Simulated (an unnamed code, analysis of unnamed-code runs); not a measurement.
# Mg_B (−1) in a 60-atom cell of MgB2C2 (Pnnm), part 2 of 2

Wanted: the geometry of Mg_B at charge −1 in MgB2C2 (Pnnm), and the states that it brings. We take a cell of 60 host atoms with 1 B taken out and 1 Mg put in.

unnamed code; plane-wave PAW DFT, PBEsol; relaxation and single points of a defect supercell at fixed charge in a uniform background.

So far: The starting structure; Relaxation, PBEsol.

## 3. Single point

Level of this step: plane-wave PAW DFT, PBEsol; single point of a charged defect supercell on the structure relaxed with PBEsol; PAW set soft_1 (unnamed code).

This run also reports how far each state near the gap is spread.

Contents of qm1.point/input.yaml:

```yaml
crystal:
  checkpoint: "../qm1.relax_smeared.run"
  host: checkpoint
total_charge: -1
basis:
  ecutwfc: 420
  xc_grid: 2
hamiltonian:
  xc: pbesol
  pseudopotentials: { kind: paw, paw: { folder: soft_1 }, xc_functional: pbe }
kpoints:
  mp_grid: { grid: [1, 1, 1] }
scf:
  occupations: { method: fermi_dirac, width: 0.01 }
  max_iter: 60
output:
  forces: true
  eigenvalues: true
  charged_corrections:
    epsilon: [10.49, 6.47, 9.36]
    static_epsilon: [15.97, 10.3, 13.23]
    defect_position: [0.306868, 0.422731, 0.5]
  eigenstates: { localisation: true }
  populations: true
  band_densities: [{ bands: [v1, v1] }, { bands: [c1, c1] }]
  write_density: true
  write_potential: true
  volumetric_format: npy
checkpoint:
  read: "../qm1.relax_smeared.run"
  write: "../qm1.point.run"
  compress: false
  write_wavefunctions: false
  write_every: 100000
```

Command:

```bash
dft run input.yaml --threads 4 --pin off --max-ram 7536MiB --backend cpu --events-out ev --progress --plain --runs-dir out
```

Numbers of over 12 decimals in the logs are rounded to 6 here.

The program printed:

```text
[...]
Warning: at least one further symmetry operation maps every atom of the structure, as the run holds it, onto an atom to within 2.08e-5 (fractional), and is not used: no operation is sought that the atoms, as the run holds them, miss by more than 2.00e-5, [...]
crystal.checkpoint: the structure is that of <dir>, a `relax` run, at its step 11: its result, under pbesol at a charge of -1 e; 60 atoms read, 0 with a starting moment; crystal.structure_sha256 for this input is
[...]
Crystal: 60 atoms, lattice volume = 549.435 Å³
Basis set: ecut = 420 eV, 10723 PW (Γ), exchange–correlation on 120×120×120 points (8 copies of the dense FFT grid, shifted against one another)
Bands: 208, of which v1, the nominal top of the filled ones, is band 148 counted from 1 (147 counted from 0)
Symmetry: 1 space group operations
[...]
k-points: 1
[...]
SCF iter   1: F=—  HF=-34285.072211 eV  |F-HF|=—  |Δ(HF+E_count)|=         —  Δρ=2.78e-6  dr2=4.32e-8  ethr=4.62e-11  ⟨swp⟩=4.0  Hψ=500  notcnv=0
[...]
SCF iter   2: F=-34285.072211 eV  HF=-34285.072211 eV  |F-HF|=7.71e-10  |Δ(HF+E_count)|=   2.42e-9  Δρ=1.49e-6  dr2=1.04e-8  ethr=1.46e-11  ⟨swp⟩=8.0  Hψ=1020  notcnv=0
SCF 1 converged in 2 iterations: F = -34285.072211 eV  dr2 = 1.04e-8
[...]
SCF converged after 2 iterations
Free energy (F): -34285.072211 eV
[...]
Internal energy: -34285.072211 eV  (E = F + TS)
E sigma→0 (E₀):  -34285.072211 eV
Fermi energy:    9.405903 eV
[...]
--- Forces (eV/Å), atoms counted from 1 ---
  atom   1  Mg     0.00052327     0.00140459     0.00047440
  atom   2  Mg     0.00020511     0.00077660     0.00022213
  [... 18 atoms left out ...]
  atom  21  Mg     0.00114102     0.00235181     0.00006527
  [... 2 atoms left out ...]
  atom  24  Mg    -0.00011917    -0.00005348    -0.00024617
  atom  25  Mg    -0.00202125     0.00227558    -0.00093261
  [... 5 atoms left out ...]
  atom  31  B     -0.00117294     0.00147615    -0.00164645
  atom  32  B      0.00022264    -0.00029890    -0.00026522
  [... 2 atoms left out ...]
  atom  35  C      0.00145432     0.00235341    -0.00000784
  [... 1 atom left out ...]
  atom  37  C      0.00302452    -0.00756341     0.00414183
  [... 6 atoms left out ...]
  atom  44  Mg     0.00004016    -0.00057820     0.00012693
  [... 6 atoms left out ...]
  atom  51  B     -0.00118288     0.00169543     0.00233578
  [... 5 atoms left out ...]
  atom  57  C      0.00260937    -0.00572864    -0.00371017
  [... 3 atoms left out ...]
  max |Σ_I F_I| component: 6.30e-5 eV/Å
[...]
F Makov-Payne    = n/a  (the rows are of the electrons' constant alone; dft place-levels tells what screens the charge)
[...]
--- Band table (eV) ---
[...]
--- Löwdin populations: 60 sites ---
  site symbol       q [e]
     0     Mg      8.3249
     1     Mg      8.3300
  [... 18 atoms left out ...]
    20     Mg      8.3587
  [... 2 atoms left out ...]
    23     Mg      8.3741
    24     Mg      8.4621
  [... 5 atoms left out ...]
    30      B      3.2101
    31      B      3.2021
  [... 2 atoms left out ...]
    34      C      4.9618
  [... 1 atom left out ...]
    36      C      5.0673
  [... 6 atoms left out ...]
    43     Mg      8.3740
  [... 6 atoms left out ...]
    50      B      3.2101
  [... 5 atoms left out ...]
    56      C      5.0674
  [... 3 atoms left out ...]
  spilling = 0.005595 (of n_electrons = 296.000000)
--- Band densities, each state counted as filled ---
  window                                       electrons  max residual (eV)  cut levels
  bands: [v1, v1]                               2.000000            8.5e-10           0
  bands: [c1, c1]                               2.000000             2.7e-5           0
```

The job ended after 2.4 s (4 threads of Arm Neoverse V2, shared host; peak memory 0.64 GiB).

States next to the filling edge at the first k-point, on the run's own zero (eigenstates.tsv). The participation number counts the atoms that a state is spread over, of 60; bands count from 0.

```csv
spin,band,energy (eV),occupation,participation,largest share on,share
both,142,7.211,2.00,39.5,C40,0.05
both,143,7.343,2.00,34.3,C40,0.05
both,144,7.693,2.00,17.0,C35,0.20
both,145,7.766,2.00,23.0,C40,0.06
both,146,8.478,2.00,27.3,C35,0.14
both,147,9.119,2.00,7.7,C37,0.23
both,148,9.695,0.00,30.4,B10,0.08
both,149,9.711,0.00,32.6,B47,0.05
both,150,10.280,0.00,40.0,B27,0.06
both,151,10.581,0.00,47.3,C36,0.04
both,152,10.734,0.00,28.7,B26,0.12
```

Under PBEsol at the zone centre alone, the highest filled state is spread over 8 of 60 atoms, and the lowest empty one, 0.58 eV above it, is spread over 30 of 60 atoms.

Valence electrons by atom (Löwdin), nearest atoms first, with the excess over far atoms of the same element, which can also hold differences between inequivalent host sites (the log counts sites from 0):

```csv
atom,distance from the centre (Å),electrons,excess
Mg25,1.00,8.462,0.138
C37,1.74,5.067,0.443
C57,1.75,5.067,0.443
C35,1.89,4.962,0.338
Mg24,2.21,8.374,0.050
Mg44,2.21,8.374,0.050
Mg21,2.58,8.359,0.034
B31,2.72,3.210,0.021
```

Smooth density of the highest filled band in the ab plane at fractional z = 0.500, through the centre, with atoms of Mg and B and C within 0.45 Å of it.

Values in units of 1e-2 Å⁻³, 13 rows by 16 columns, each cell a mean:
```
0.0 0.0 0.0 0.0 0.0 0.0 0.0 0.0 0.0 0.0 0.0 0.0 0.0 0.0 0.0 0.0
0.0 0.0 0.0 0.0 0.0 0.0 0.0 0.0 0.0 0.0 0.0 0.0 0.0 0.0 0.0 0.0
1.1 0.0 0.0 0.0 0.0 0.0 0.0 0.0 0.0 0.0 0.0 0.0 0.0 0.0 0.0 0.5
0.3 0.0 0.0 0.0 0.0 0.0 0.0 0.0 0.0 0.0 0.0 0.0 0.0 0.0 0.0 0.0
0.0 0.0 0.0 0.0 0.0 0.0 0.0 0.0 0.0 0.0 0.0 0.0 0.0 0.0 0.0 0.0
0.0 0.0 0.0 0.0 0.0 0.0 0.0 0.0 0.0 0.0 0.0 0.0 0.0 0.0 0.0 0.0
0.0 0.0 0.0 0.0 0.0 0.0 0.0 0.0 0.0 0.0 0.0 0.0 0.0 0.0 0.0 0.0
0.0 0.0 0.0 0.1 0.2 0.0 0.0 0.0 0.0 0.0 0.0 0.0 0.0 0.0 0.0 0.0
0.0 0.0 0.0 0.5 1.8 1.3 0.0 0.0 0.1 0.1 0.0 0.0 0.0 0.0 0.0 0.0
0.0 0.0 0.0 0.0 0.8 0.8 0.0 0.0 0.2 0.2 0.0 0.0 0.0 0.0 0.0 0.0
0.0 0.0 0.0 0.0 0.0 0.0 0.0 0.0 0.0 0.0 0.0 0.0 0.0 0.0 0.0 0.0
0.0 0.0 0.0 0.0 0.0 0.0 0.0 0.0 0.0 0.0 0.0 0.0 0.0 0.0 0.0 0.0
0.0 0.0 0.0 0.0 0.0 0.0 0.0 0.0 0.0 0.0 0.0 0.0 0.0 0.0 0.0 0.0
```
Columns run along a (8.5 Å), rows up along b (8.5 Å). Atoms in or near the plane, at fractional coordinates: Mg at (0.98, 0.54), Mg at (0.53, 0.96), Mg at (0.29, 0.31), B at (0.82, 0.93), B at (0.20, 0.07), B at (0.69, 0.57), C at (0.01, 0.23), C at (0.50, 0.72), C at (0.55, 0.29), C at (0.00, 0.78).

Smooth density of the lowest empty band in the ab plane at fractional z = 0.500, through the centre, with atoms of Mg and B and C within 0.45 Å of it.

Values in units of 1e-2 Å⁻³, 13 rows by 16 columns, each cell a mean:
```
0.0 0.1 0.8 2.0 1.2 0.3 0.1 0.1 0.1 0.2 0.6 0.8 1.0 1.9 1.0 0.1
0.7 0.5 0.2 0.1 0.1 0.1 0.2 0.3 0.1 0.4 1.3 2.0 2.6 1.1 0.4 0.1
1.9 1.8 0.7 0.3 0.2 0.1 0.1 0.1 0.1 0.3 1.2 1.8 1.7 0.8 0.2 1.2
0.9 0.4 0.3 0.2 0.2 0.3 0.3 0.1 0.0 0.5 1.9 2.5 1.9 0.9 0.2 0.8
0.4 0.3 0.1 0.0 0.0 0.1 0.1 0.0 0.1 0.3 2.6 5.6 3.4 1.6 0.5 0.1
0.1 0.1 0.2 0.2 0.1 0.0 0.0 0.1 0.4 1.5 3.3 3.6 2.2 1.1 0.4 0.0
0.2 0.1 0.0 0.1 0.1 0.1 0.0 0.0 0.2 0.9 2.9 3.2 0.6 0.1 0.1 0.2
0.1 0.1 0.3 0.1 0.1 0.0 0.0 0.0 0.1 0.1 0.3 0.5 0.4 0.2 0.3 0.4
0.6 0.1 0.6 0.6 0.7 0.3 0.0 0.0 0.6 1.0 0.3 0.1 0.1 0.1 0.1 0.6
1.1 0.3 1.0 2.4 1.2 0.7 0.2 0.1 0.8 0.6 0.3 0.2 0.3 0.5 0.8 0.8
0.5 0.2 1.4 5.7 5.6 3.6 1.5 0.3 0.2 0.5 0.1 0.0 0.1 0.4 0.8 1.4
0.1 1.1 2.4 6.6 6.5 3.8 2.2 0.9 0.1 0.1 0.3 0.2 0.1 0.1 0.2 0.2
0.1 1.2 5.3 5.8 1.2 0.8 0.8 0.7 0.2 0.1 0.1 0.2 0.8 0.9 0.2 0.0
```
Columns run along a (8.5 Å), rows up along b (8.5 Å). Atoms in or near the plane, at fractional coordinates: Mg at (0.98, 0.54), Mg at (0.53, 0.96), Mg at (0.29, 0.31), B at (0.82, 0.93), B at (0.20, 0.07), B at (0.69, 0.57), C at (0.01, 0.23), C at (0.50, 0.72), C at (0.55, 0.29), C at (0.00, 0.78).

Valence density in the ab plane at fractional z = 0.500, through the centre, with atoms of Mg and B and C within 0.45 Å of it. It is the smooth field of the valence electrons, not physical close to the nuclei.

Ten steps, logarithmic in the rise over the least value, from '0' (0 e/Å³) to '9' (24 e/Å³), each cell a mean:
```
000011111016996112222211
100000000003797211222221
210000000011354101122333
321000000112110000112344
432100000233211000001234
443100000234431000000124
332100000134442100000012
222100000123443210000011
111000000012333321100022
410000000001223322210267
830000000000112222211389
851000000000001122211169
631000000011100011111015
100001100111110000100000
000013541122321000000011
110005995123432100000122
321004897223443200000123
432101576212344310000134
443210022111233210000124
444321000001122210000013
233322110000011100000011
122322210000000000000001
011222221002310011110000
001122221015762112221100
```
Columns run along a (8.5 Å), rows up along b (8.5 Å). Atoms in or near the plane, at fractional coordinates: Mg at (0.98, 0.54), Mg at (0.53, 0.96), Mg at (0.29, 0.31), B at (0.82, 0.93), B at (0.20, 0.07), B at (0.69, 0.57), C at (0.01, 0.23), C at (0.50, 0.72), C at (0.55, 0.29), C at (0.00, 0.78).

From the caveats of place-levels on the PBEsol run of this state at the zone centre alone, each cut to its opening words:

- charge −1: it parts from the run at its places by a charge that spreads by about 2.2 Å along one vector (1.4 Å or more is wide), by its potential at epsilon [10.49, 6.47, [...]
- charge −1: its only k-point is the zone centre, where a defect's energies can be off by tenths of an eV or more
- charge −1: its displacements don't fall off away from the defect: farther atoms stand 0.062 Å off the host's places

## 4. Summary of results

* charge: −1
* total moment: none, the run has no spin polarisation
* energy gained in the first finished relaxation of this state as set up: 11.40 eV, from the randomly displaced start
* largest displacement from the ideal sites: 1.01 Å
* neighbours of Mg25: C 2.09, C 2.09, C 2.11, B 2.46, Mg 2.56, B 2.70, B 2.70, C 2.76 Å
* move of Mg25 off its site: 1.01 Å
* highest filled state at the first k-point: spread over 8 of 60 atoms
* lowest empty state at the first k-point: 0.58 eV above it, spread over 30 of 60 atoms

At charge −1 the cell relaxes by 11.40 eV from its start (a figure that depends in part on that start) in its first finished relaxation; after the last one (PBEsol) atoms stand up to 1.01 Å from the ideal sites; at the first k-point the highest filled state is spread over 8 of 60 atoms and the lowest empty one lies 0.58 eV above it. place-levels (PBEsol) holds charge −1 at 0 μB (lowest) and 2 μB (0.35 eV over the lowest). The energy fell by 11.399 eV from the randomly displaced start; against the sites as typed, Mg25 ends farthest off, by 1.01 Å, once the mean shift is taken out. Mg25 ends 1.00 Å from where it was put, so the defect's name tells the start alone. Against a neutral run at the same places, place-levels reads the difference in charge as wide (2.23 Å where it is widest against the cell, wide from 1.44 Å); the carrier so read can be that of either run. Keep in mind: sampling at the zone centre alone can move energies of charged and open-shell states by tenths of an eV or more in cells of this size; the images are only 8.3 Å apart; PBEsol makes the gap too small and tends to spread out bound carriers.

[Logs are printed without paths, hosts, clocks, repeated set-up lines and the standing remarks that a program may print on its own settings, such as how far it seeks lower states.]

[Hosts, paths, dates, database ids (printed as entryN), source tags and the programs' standing remarks are cut or masked in the printed files.]

[A defect's name tells the site on which it was built; relaxed atoms can leave that site.]

[For some hosts the program warned that the k-mesh of the response run may be too coarse for force constants and the static dielectric constant; such warnings are not shown here.]
